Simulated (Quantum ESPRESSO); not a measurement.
**LiCl: band edges, effective masses and transport**

How do electrons and holes move in LiCl? Find the band edges, their curvature and the transport coefficients against doping.

Program: Quantum ESPRESSO 7.5. Level of theory: DFT LDA, scalar-relativistic, plane waves, PseudoDojo norm-conserving pseudopotentials. Results are calculated unless marked as measured.

The database entry behind the starting cell differs from later determinations by our own check (0.1 to 0.3 % short, probably kX units), so it need not match the best structure at ambient conditions.

### Step 1. Starting point

The structure is cubic, space group Fm-3m (No. 225). Conventional cell: a = 5.130 Å, b = 5.130 Å, c = 5.130 Å, α = 90.00°, β = 90.00°, γ = 90.00°. Nearest to Li lie 6 Cl at 2.56 Å. Nearest to Cl lie 6 Li at 2.56 Å. Farther neighbours and most contacts between anions are not listed.

As a file:

```cif
data_structure
_symmetry_space_group_name_H-M 'Fm-3m'
_symmetry_Int_Tables_number 225
_cell_length_a 5.1295
_cell_length_b 5.1295
_cell_length_c 5.1295
_cell_angle_alpha 90.000
_cell_angle_beta 90.000
_cell_angle_gamma 90.000
_cell_volume 134.97
loop_
_atom_site_label
_atom_site_type_symbol
_atom_site_symmetry_multiplicity
_atom_site_Wyckoff_symbol
_atom_site_fract_x
_atom_site_fract_y
_atom_site_fract_z
_atom_site_occupancy
Li1 Li 4 a 0.00000 0.00000 0.00000 1
Cl1 Cl 4 b 0.50000 0.00000 0.00000 1
```

### Step 2. A first look on a coarse mesh

A cheap first run: it tells metal from semiconductor and sets the mesh and the occupations of what follows.

probe.in reads:

```
 &control
    calculation='scf',
    prefix='x',
    outdir='./tmp',
    pseudo_dir='./pseudo',
    tprnfor=.true.,
    tstress=.true.,
    verbosity='high',
 /
 &system
    ibrav=0,
    nat=2,
    ntyp=2,
    ecutwfc=74.0,
    occupations='smearing',
    smearing='gaussian',
    degauss=0.01,
 /
 &electrons
    conv_thr=1.0d-07,
    mixing_beta=0.7,
    electron_maxstep=100,
 /
ATOMIC_SPECIES
 Li      6.9400  Li.upf
 Cl     35.4500  Cl.upf
CELL_PARAMETERS angstrom
     0.000000000    2.564770000    2.564770000
     2.564770000    0.000000000    2.564770000
     2.564770000    2.564770000    0.000000000
ATOMIC_POSITIONS crystal
 Li     0.000000000   0.000000000   0.000000000
 Cl     0.500000000   0.500000000   0.500000000
K_POINTS automatic
 6 6 6 0 0 0
```

The run is started by

```sh
$ OMP_NUM_THREADS=1 mpirun -n 4 pw.x -nk 4 -in probe.in > probe.out
```

The program printed:

```text
Program PWSCF v.7.5

     This program is part of the open-source Quantum ESPRESSO suite
     for quantum simulation of materials; please cite
         "P. Giannozzi et al., J. Phys.:Condens. Matter 21 395502 (2009);
         "P. Giannozzi et al., J. Phys.:Condens. Matter 29 465901 (2017);
         "P. Giannozzi et al., J. Chem. Phys. 152 154105 (2020);
     in publications or presentations arising from this work. More details at

     Message from routine setup:
     using ibrav=0 with symmetry is DISCOURAGED, use correct ibrav instead

     G-vector sticks info
     --------------------
     sticks:   dense  smooth     PW     G-vecs:    dense   smooth      PW
     Sum         955     955    283                19603    19603    3143

     Using Slab Decomposition

     bravais-lattice index     =            0
     lattice parameter (alat)  =       6.8543  a.u.
     unit-cell volume          =     227.7046 (a.u.)^3
     number of atoms/cell      =            2
     number of atomic types    =            2
     number of electrons       =        10.00
     number of Kohn-Sham states=            9
     kinetic-energy cutoff     =      74.0000  Ry
     charge density cutoff     =     296.0000  Ry
     scf convergence threshold =      1.0E-07
     mixing beta               =       0.7000
     number of iterations used =            8  plain     mixing
     Exchange-correlation= SLA  PW   NOGX NOGC
                           (   1   4   0   0   0   0   0)

     celldm(1)=   6.854287  celldm(2)=   0.000000  celldm(3)=   0.000000
     celldm(4)=   0.000000  celldm(5)=   0.000000  celldm(6)=   0.000000

     crystal axes: (cart. coord. in units of alat)
               a(1) = (   0.000000   0.707107   0.707107 )
               a(2) = (   0.707107   0.000000   0.707107 )
               a(3) = (   0.707107   0.707107   0.000000 )

     reciprocal axes: (cart. coord. in units 2 pi/alat)
               b(1) = ( -0.707107  0.707107  0.707107 )
               b(2) = (  0.707107 -0.707107  0.707107 )
               b(3) = (  0.707107  0.707107 -0.707107 )

     PseudoPot. # 1 for Li read from file:
     ./pseudo/Li.upf
     Pseudo is Norm-conserving, Zval =  3.0
     Using radial grid of 1944 points,  4 beta functions with:
                l(1) =   0
                l(2) =   0
                l(3) =   1
                l(4) =   1

     PseudoPot. # 2 for Cl read from file:
     ./pseudo/Cl.upf
     Pseudo is Norm-conserving + core correction, Zval =  7.0
     Using radial grid of 1016 points,  6 beta functions with:
                l(1) =   0
                l(2) =   0
                l(3) =   1
                l(4) =   1
                l(5) =   2
                l(6) =   2

     atomic species   valence    mass     pseudopotential
     Li                3.00     6.94000     Li( 1.00)
     Cl                7.00    35.45000     Cl( 1.00)

     48 Sym. Ops., with inversion, found

                                    s                        frac. trans.

      isym =  1     identity

 cryst.   s( 1) = (     1          0          0      )
                  (     0          1          0      )
                  (     0          0          1      )

 cart.    s( 1) = (  1.0000000 -0.0000000  0.0000000 )
                  ( -0.0000000  1.0000000  0.0000000 )
                  ( -0.0000000  0.0000000  1.0000000 )

      isym =  2     180 deg rotation - cart. axis [0,0,1]

 cryst.   s( 2) = (     0          1         -1      )
                  (     1          0         -1      )
                  (     0          0         -1      )

 cart.    s( 2) = ( -1.0000000  0.0000000  0.0000000 )
                  (  0.0000000 -1.0000000  0.0000000 )
                  (  0.0000000 -0.0000000  1.0000000 )

      isym =  3     180 deg rotation - cart. axis [0,1,0]

 cryst.   s( 3) = (     0         -1          1      )
                  (     0         -1          0      )
                  (     1         -1          0      )

 cart.    s( 3) = ( -1.0000000 -0.0000000 -0.0000000 )
                  (  0.0000000  1.0000000 -0.0000000 )
                  (  0.0000000  0.0000000 -1.0000000 )

      isym =  4     180 deg rotation - cart. axis [1,0,0]

 cryst.   s( 4) = (    -1          0          0      )
                  (    -1          0          1      )
                  (    -1          1          0      )

 cart.    s( 4) = (  1.0000000  0.0000000 -0.0000000 )
                  ( -0.0000000 -1.0000000 -0.0000000 )
                  ( -0.0000000 -0.0000000 -1.0000000 )

      isym =  5     180 deg rotation - cart. axis [1,1,0]

 cryst.   s( 5) = (    -1          0          1      )
[...]
cart.    s( 5) = ( -0.0000000  1.0000000 -0.0000000 )
[...]
isym =  6     180 deg rotation - cart. axis [1,-1,0]

 cryst.   s( 6) = (     0         -1          0      )
[...]
cart.    s( 6) = (  0.0000000 -1.0000000 -0.0000000 )
[...]
isym =  7      90 deg rotation - cart. axis [0,0,-1]

 cryst.   s( 7) = (     0          1          0      )
[...]
cart.    s( 7) = (  0.0000000  1.0000000  0.0000000 )
[...]
isym =  8      90 deg rotation - cart. axis [0,0,1]

 cryst.   s( 8) = (     1          0         -1      )
[...]
cart.    s( 8) = ( -0.0000000 -1.0000000  0.0000000 )
[...]
isym =  9     180 deg rotation - cart. axis [1,0,1]

 cryst.   s( 9) = (    -1          1          0      )
[...]
cart.    s( 9) = (  0.0000000  0.0000000  1.0000000 )
[...]
isym = 10     180 deg rotation - cart. axis [-1,0,1]

 cryst.   s(10) = (     0          0         -1      )
[...]
cart.    s(10) = ( -0.0000000  0.0000000 -1.0000000 )
[...]
isym = 11      90 deg rotation - cart. axis [0,1,0]

 cryst.   s(11) = (     0          0          1      )
[...]
cart.    s(11) = ( -0.0000000 -0.0000000  1.0000000 )
[...]
isym = 12      90 deg rotation - cart. axis [0,-1,0]

 cryst.   s(12) = (     1         -1          0      )
[...]
cart.    s(12) = (  0.0000000 -0.0000000 -1.0000000 )
[...]
isym = 13     180 deg rotation - cart. axis [0,1,1]

 cryst.   s(13) = (     1          0          0      )
[...]
cart.    s(13) = ( -1.0000000  0.0000000 -0.0000000 )
[...]
isym = 14     180 deg rotation - cart. axis [0,1,-1]

[...]
12.5978

     occupation numbers
     1.0000   1.0000   1.0000   1.0000   1.0000   0.0000   0.0000   0.0000
     0.0000

          k = 0.2357 0.2357-0.2357 (  2448 PWs)   bands (ev):

   -40.9766 -11.4636  -0.8316   1.2579   1.2579   8.1606  11.1431  11.1431
    12.8558

     occupation numbers
     1.0000   1.0000   1.0000   1.0000   1.0000   0.0000   0.0000   0.0000
     0.0000

          k =-0.3536-0.3536 0.3536 (  2452 PWs)   bands (ev):

   -40.9758 -11.3036  -1.4364   1.1986   1.1986   7.8523  10.6042  10.6042
    14.1184

     occupation numbers
     1.0000   1.0000   1.0000   1.0000   1.0000   0.0000   0.0000   0.0000
     0.0000

          k = 0.2357 0.0000-0.0000 (  2473 PWs)   bands (ev):

   -40.9780 -11.7071   0.6390   1.1404   1.1404   8.6617  11.5686  11.8174
    13.2210

     occupation numbers
     1.0000   1.0000   1.0000   1.0000   1.0000   0.0000   0.0000   0.0000
     0.0000

          k = 0.3536 0.1179-0.1179 (  2451 PWs)   bands (ev):

   -40.9766 -11.4602  -0.4591   0.8972   0.9297   9.3065  10.7267  11.3133
    12.5343

     occupation numbers
     1.0000   1.0000   1.0000   1.0000   1.0000   0.0000   0.0000   0.0000
     0.0000

          k =-0.2357-0.4714 0.4714 (  2450 PWs)   bands (ev):

   -40.9756 -11.2437  -1.2274   0.5297   0.9486   8.8530  10.4807  11.4440
    13.0107

     occupation numbers
     1.0000   1.0000   1.0000   1.0000   1.0000   0.0000   0.0000   0.0000
     0.0000

          k =-0.1179-0.3536 0.3536 (  2445 PWs)   bands (ev):

   -40.9758 -11.3010  -1.0069   0.3783   1.1785   8.8882  10.9489  11.1024
    12.7301

     occupation numbers
     1.0000   1.0000   1.0000   1.0000   1.0000   0.0000   0.0000   0.0000
     0.0000

          k = 0.0000-0.2357 0.2357 (  2445 PWs)   bands (ev):

[...]
occupation numbers
[...]
k = 0.4714 0.0000-0.0000 (  2453 PWs)   bands (ev):

[...]
occupation numbers
[...]
k =-0.1179-0.5893 0.5893 (  2450 PWs)   bands (ev):

[...]
occupation numbers
[...]
k =-0.0000-0.4714 0.4714 (  2440 PWs)   bands (ev):

[...]
occupation numbers
[...]
k =-0.7071 0.0000 0.0000 (  2450 PWs)   bands (ev):

   -40.9748 -11.0485  -1.5339   0.3202   0.3202   9.0388   9.4106  13.5497
    15.1899

     occupation numbers
     1.0000   1.0000   1.0000   1.0000   1.0000   0.0000   0.0000   0.0000
     0.0000

          k =-0.2357-0.4714 0.7071 (  2433 PWs)   bands (ev):

   -40.9756 -11.2400  -0.8490   0.0469   0.8135  10.1473  10.4989  10.8124
    12.9639

     occupation numbers
     1.0000   1.0000   1.0000   1.0000   1.0000   0.0000   0.0000   0.0000
     0.0000

          k =-0.1179-0.3536 0.5893 (  2442 PWs)   bands (ev):

   -40.9750 -11.1223  -0.9847  -0.3385   0.6491  10.0255  10.4981  12.0544
    12.2937

     occupation numbers
     1.0000   1.0000   1.0000   1.0000   1.0000   0.0000   0.0000   0.0000
     0.0000

          k =-0.7071 0.2357 0.0000 (  2450 PWs)   bands (ev):

   -40.9748 -11.0557  -1.1593  -0.2556   0.3555   9.8862  10.5354  12.4409
    12.5545

     occupation numbers
     1.0000   1.0000   1.0000   1.0000   1.0000   0.0000   0.0000   0.0000
     0.0000

     the Fermi energy is     5.5086 ev

!    total energy              =     -47.30668513 Ry
     estimated scf accuracy    <       0.00000007 Ry
     smearing contrib. (-TS)   =      -0.00000000 Ry
     internal energy E=F+TS    =     -47.30668513 Ry

     The total energy is F=E-TS. E is the sum of the following terms:
     one-electron contribution =     -10.48794254 Ry
     hartree contribution      =       7.49928406 Ry
     xc contribution           =     -12.16316318 Ry
     ewald contribution        =     -32.15486348 Ry

     convergence has been achieved in   5 iterations

     Forces acting on atoms (cartesian axes, Ry/au):

     atom    1 type  1   force =     0.00000000    0.00000000   -0.00000000
     atom    2 type  2   force =     0.00000000    0.00000000    0.00000000
     The non-local contrib.  to forces
     atom    1 type  1   force =     0.00000000   -0.00000000   -0.00000000
     atom    2 type  2   force =     0.00000000   -0.00000000    0.00000000
     The ionic contribution  to forces
     atom    1 type  1   force =     0.00000000    0.00000000    0.00000000
     atom    2 type  2   force =     0.00000000   -0.00000000    0.00000000
     The local contribution  to forces
     atom    1 type  1   force =     0.00000000    0.00000000    0.00000000
     atom    2 type  2   force =    -0.00000000   -0.00000000   -0.00000000
     The core correction contribution to forces
     atom    1 type  1   force =     0.00000000    0.00000000    0.00000000
     atom    2 type  2   force =    -0.00000000    0.00000000   -0.00000000
     The Hubbard contrib.    to forces
     atom    1 type  1   force =     0.00000000    0.00000000    0.00000000
     atom    2 type  2   force =     0.00000000    0.00000000    0.00000000
     The SCF correction term to forces
     atom    1 type  1   force =    -0.00000000    0.00000000    0.00000000
     atom    2 type  2   force =    -0.00000000    0.00000000   -0.00000000

     Total force =     0.000000     Total SCF correction =     0.000000

     Computing stress (Cartesian axis) and pressure

          total   stress  (Ry/bohr**3)                   (kbar)     P=      -32.85
  -0.00022330   0.00000000   0.00000000          -32.85        0.00        0.00
   0.00000000  -0.00022330   0.00000000            0.00      -32.85        0.00
   0.00000000   0.00000000  -0.00022330            0.00        0.00      -32.85

     kinetic stress (kbar)   9213.37      0.00     -0.00
                                0.00   9213.37      0.00
                               -0.00      0.00   9213.37

     local   stress (kbar)  -2586.66     -0.00      0.00
                               -0.00  -2586.66     -0.00
                                0.00     -0.00  -2586.66

     nonloc. stress (kbar)    767.45     -0.00     -0.00
                               -0.00    767.45     -0.00
                               -0.00      0.00    767.45

     hartree stress (kbar)   1614.93      0.00     -0.00
                                0.00   1614.93      0.00
                               -0.00      0.00   1614.93

     exc-cor stress (kbar)     19.36      0.00      0.00
                                0.00     19.36      0.00
                                0.00      0.00     19.36

     corecor stress (kbar)  -2136.91     -0.00      0.00
                               -0.00  -2136.91      0.00
                                0.00      0.00  -2136.91

     ewald   stress (kbar)  -6924.39      0.00     -0.00
                                0.00  -6924.39      0.00
                               -0.00      0.00  -6924.39

     hubbard stress (kbar)      0.00      0.00      0.00
                                0.00      0.00      0.00
                                0.00      0.00      0.00

     DFT-D   stress (kbar)      0.00      0.00      0.00
[...]
XDM     stress (kbar)      0.00      0.00      0.00
[...]
dft-nl  stress (kbar)      0.00      0.00      0.00
                                0.00      0.00      0.00
                                0.00      0.00      0.00

     TS-vdW  stress (kbar)      0.00      0.00      0.00
                                0.00      0.00      0.00
                                0.00      0.00      0.00

     MDB     stress (kbar)      0.00      0.00      0.00
                                0.00      0.00      0.00
                                0.00      0.00      0.00

     3D-RISM stress (kbar)      0.00      0.00      0.00
                                0.00      0.00      0.00
                                0.00      0.00      0.00

     Writing all to output data dir ./tmp/x.save/ :
     XML data file, charge density, pseudopotentials, collected wavefunctions

   JOB DONE.
```

It took 2.7 s on 4 MPI ranks of Intel Xeon Platinum 8259CL at 2.50GHz (Skylake/Cascade Lake), shared host; peak memory 0.08 GiB.

A gap read on the k-mesh alone can miss the band edges.

This step gave:

- free energy: -643.6402 eV
- energy per atom: -321.8201 eV
- volume per atom: 16.87 Å³
- pressure: -3.285 GPa
- gap on the ground-state mesh: 5.988 eV

The cell starts stretched (-3.3 GPa), and the mesh shows a gap of 5.99 eV.

(Continued in part 2 of 5.)

[Launcher and loader lines and one remark on files are left out of these logs.]

[Logs are printed without paths, hosts, clocks, repeated set-up lines and the standing remarks that a program may print on its own settings, such as how far it seeks lower states.]

[Hosts, paths, dates, database ids (printed as entryN), source tags and the programs' standing remarks are cut or masked in the printed files.]
